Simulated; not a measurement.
# Where V_Si puts its levels in the gap of ThSiO4 (I4_1/amd), part 2 of 2

Wanted: the transition levels of a vacancy in ThSiO4 (I4_1/amd), from a cell of 48 host atoms with 1 Si taken out.

Place-levels on PBEsol runs: charge-transition levels and formation energies with image-charge correction and potential alignment at the atomic sites.

So far. Step 3 (Levels against the band edges, PBEsol): Under PBEsol the gap is 4.98 eV, (0/−1) 0.16, (−1/−2) 0.60, (−2/−3) 1.05, (−3/−4) 1.14 eV.

## 3. Levels against the band edges, PBEsol (continued)

Chemical potentials of the elements' reference phases, run alike. Formation energy by charge state (elemental references; gap 4.98 eV):

```csv
charge,at valence top (eV),at conduction bottom (eV),correction included (eV)
0,15.54,15.54,0.00
−1,15.69,10.71,0.56
−2,16.29,6.33,1.29
−3,17.34,2.40,2.08
−4,18.48,-1.44,2.90
```

(Fermi level (eV), lowest formation energy (eV)): (0.00, 15.54), (0.45, 15.24), (0.90, 14.48), (1.36, 13.06), (1.81, 11.25), (2.26, 9.44), (2.72, 7.61), (3.17, 5.80), (3.62, 3.99), (4.08, 2.18), (4.53, 0.37), (4.98, -1.44)

## 4. Levels against the band edges, r2SCAN

r2SCAN on the same structure is run to see how far the result rests on the functional, though not on the errors that semilocal functionals share.

qm4.r2scan/input.yaml reads:

```yaml
crystal:
  checkpoint: "../qm4.relax.run"
  host: checkpoint
total_charge: -4
basis:
  ecutwfc: 500
  xc_grid: 2
hamiltonian:
  xc: r2scan
kpoints:
  mp_grid: { grid: [1, 1, 1] }
scf:
  occupations: { method: fermi_dirac, width: 0.01 }
  max_iter: 80
output:
  forces: true
  eigenvalues: true
  charged_corrections:
    epsilon: [3.7, 3.7, 3.93]
    static_epsilon: [13.47, 13.47, 11.97]
    defect_position: [0.5, 0.5, 0.5]
  eigenstates: { localisation: true }
  populations: true
checkpoint:
  write: "../qm4.r2scan.run"
  compress: false
  write_wavefunctions: false
  write_every: 100000
```

The job ended after 9.3 s (4 threads of Arm Neoverse V2, shared host; peak memory 1 GiB).

levels.r2scan.yaml reads:

```yaml
host:
  run: host.r2scan.run
  levels_from: { run: edges.r2scan.run }
states: [qm4.r2scan.run, qm3_M1.r2scan.run, qm2.r2scan.run, qm2_M2.r2scan.run, qm1_M1.r2scan.run, qm1_M3.r2scan.run, q0.r2scan.run, q0_M2.r2scan.run]
geometry_from:
  qm4.r2scan.run: qm4.relax.run
  qm3_M1.r2scan.run: qm3_M1.relax.run
  qm2.r2scan.run: qm2.relax_smeared.run
  qm2_M2.r2scan.run: qm2_M2.relax.run
  qm1_M1.r2scan.run: qm1_M1.relax.run
  qm1_M3.r2scan.run: qm1_M3.relax.run
  q0.r2scan.run: q0.relax_smeared.run
  q0_M2.r2scan.run: q0_M2.relax.run
  host.r2scan.run: host.relax.run
chemical_potentials:
  Si:
    energy: -639.066011
    dataset: "<sha256 of the dataset>"
```

Command:

```sh
$ dft place-levels levels.r2scan.yaml -- --threads 4 --pin off --max-ram 7536MiB
```

Numbers of over 12 decimals in the logs are rounded to 6 here.

What it wrote:

```text
(0/-1) 0.072 eV above the valence edge, 5.644 eV under the conduction edge
(-1/-2) 0.959 eV above the valence edge, 4.757 eV under the conduction edge
(-2/-3) 1.346 eV above the valence edge, 4.369 eV under the conduction edge; not on the lower envelope
[...]
formation energy of charge 0: +16.519 eV with the Fermi level at the valence edge
formation energy of charge -1: +16.591 eV with the Fermi level at the valence edge
formation energy of charge -2: +17.550 eV with the Fermi level at the valence edge
formation energy of charge -3: +18.896 eV with the Fermi level at the valence edge
formation energy of charge -4: +20.205 eV with the Fermi level at the valence edge
  edges by r2scan of host.levels_from (edges.r2scan.run), its mesh sampled to repeats of 35.67 Å (the valence edge +0.109 eV and the conduction edge +0.002 eV from those of the host's own run), gap 5.716 eV; the host is sampled to repeats of 9.52 Å
[... the lines on each state left out ...]
```

Run time: 0.36 s. Hardware: 4 threads.

Under r2SCAN the gap is 5.72 eV, (0/−1) 0.07, (−1/−2) 0.96, (−2/−3) 1.35, (−3/−4) 1.31 eV; the steps are inverted, so the lowest state changes at (−2/−4) 1.33 eV; the stage before (PBEsol) gave a gap of 4.98 eV and levels within 0.36 eV of these.

## 5. What a wrong or other choice does

The levels are placed again with one choice changed, to see how much they rest on it.

levels.try0.yaml is levels.point.yaml with these lines changed:

```diff
-static_epsilon: [13.47, 13.47, 11.97]
+static_epsilon: [3.7, 3.7, 3.93]
```

Command:

```sh
$ dft place-levels levels.try0.yaml -- --threads 4 --pin off --max-ram 7536MiB
```

What it wrote:

```text
(0/-1) 0.438 eV above the valence edge, 4.542 eV under the conduction edge
(-1/-2) 1.451 eV above the valence edge, 3.529 eV under the conduction edge
(-2/-3) 2.464 eV above the valence edge, 2.516 eV under the conduction edge
(-3/-4) 3.117 eV above the valence edge, 1.863 eV under the conduction edge
formation energy of charge 0: +15.536 eV with the Fermi level at the valence edge
formation energy of charge -1: +15.974 eV with the Fermi level at the valence edge
formation energy of charge -2: +17.425 eV with the Fermi level at the valence edge
formation energy of charge -3: +19.889 eV with the Fermi level at the valence edge
formation energy of charge -4: +23.006 eV with the Fermi level at the valence edge
vertical -4 to 0: no energy, since no alignment is typed
vertical -3 to 0: no energy, since no alignment is typed
vertical -2 to 0: no energy, since no alignment is typed
vertical -2 to 0: no energy, since no alignment is typed
vertical -1 to 0: no energy, since no alignment is typed
vertical -1 to 0: no energy, since no alignment is typed
[...]
[... the lines on each state left out ...]
```

Run time: 0.63 s. Hardware: 4 threads of Arm Neoverse V2, shared host.

The change: the electronic dielectric constant for relaxed ions.

Levels in eV above the valence top; the changed ones are not the defect's:

```csv
,gap (eV),(0/−1),(−1/−2),(−2/−3),(−3/−4)
changed,4.98,0.44,1.45,2.46,3.12
as set up,4.98,0.16,0.60,1.05,1.14
```

The largest shift is 1.98 eV.

## 6. Cost and result

Levels between neighbouring charges, in eV above each run's own valence top:

```csv
,gap (eV),(0/−1),(−1/−2),(−2/−3),(−3/−4),CPU time a state at this stage (restarts are quicker than cold starts)
"PBEsol, zone centre alone",4.98,0.16,0.60,1.05,1.14,36 s
"r2SCAN on PBEsol structures, zone centre alone",5.72,0.07,0.96,1.35,1.31,2.2 min
```

## 7. Outcome

* gap of the host: 4.98 eV (PBEsol)
* level (0/minus 1): 0.16 eV above the valence top
* level (minus 1/minus 2): 0.60 eV above the valence top
* level (minus 2/minus 3): 1.05 eV above the valence top
* level (minus 3/minus 4): 1.14 eV above the valence top
* lowest of the charges placed, just above the valence top (0.02 eV): 0
* lowest of the charges placed, just below the conduction bottom (0.02 eV): −4
* lowest formation energy at mid-gap of the charges run, elemental references: 8.52 eV

What this shows: Of the charges placed (−4, −3, −2, −1 and 0), the lowest changes at 0.16 eV (0/−1), 0.60 eV (−1/−2), 1.05 eV (−2/−3) and 1.14 eV (−3/−4) above the valence top, in a gap of 4.98 eV. (0/−1) and (−1/−2) lie nearer to a band edge than the share of the finite-size correction in them (0.56 and 0.73 eV), and that correction holds for a localised charge alone. Charges above 0 and below −4 were not placed, so these runs say nothing of levels that involve them. States placed: 0 at 2 μB and 0 μB; −1 at 3 μB and 1 μB; −2 at 2 μB and 0 μB; −3 at 1 μB; −4 at 0 μB. Other spin states or structures, where not listed, weren't placed. Corrections reach 2.9 eV, so the cell is small for these charges and their levels are rough. The program doubts the alignment of potentials for at least one state, a sign that the cell is small. What this leaves open: sampling at the zone centre alone can move energies of charged and open-shell states by tenths of an eV or more in cells of this size; PBEsol makes the gap too small and tends to spread out bound carriers; where a gas molecule sets a chemical potential or the host's formation energy, its binding is uncorrected; spin–orbit coupling, which can matter with heavy atoms, is left out.

[Logs are printed without paths, hosts, clocks, repeated set-up lines and the standing remarks that a program may print on its own settings, such as how far it seeks lower states.]

[Hosts, paths, dates, database ids (printed as entryN), source tags and the programs' standing remarks are cut or masked in the printed files.]

[Where a table of states has a column of steps, it counts the stored structures, which are thinned; the runs took as many ionic steps or more.]

[A defect's name tells the site on which it was built; relaxed atoms can leave that site.]

[For some hosts the program warned that the k-mesh of the response run may be too coarse for force constants and the static dielectric constant; such warnings are not shown here.]
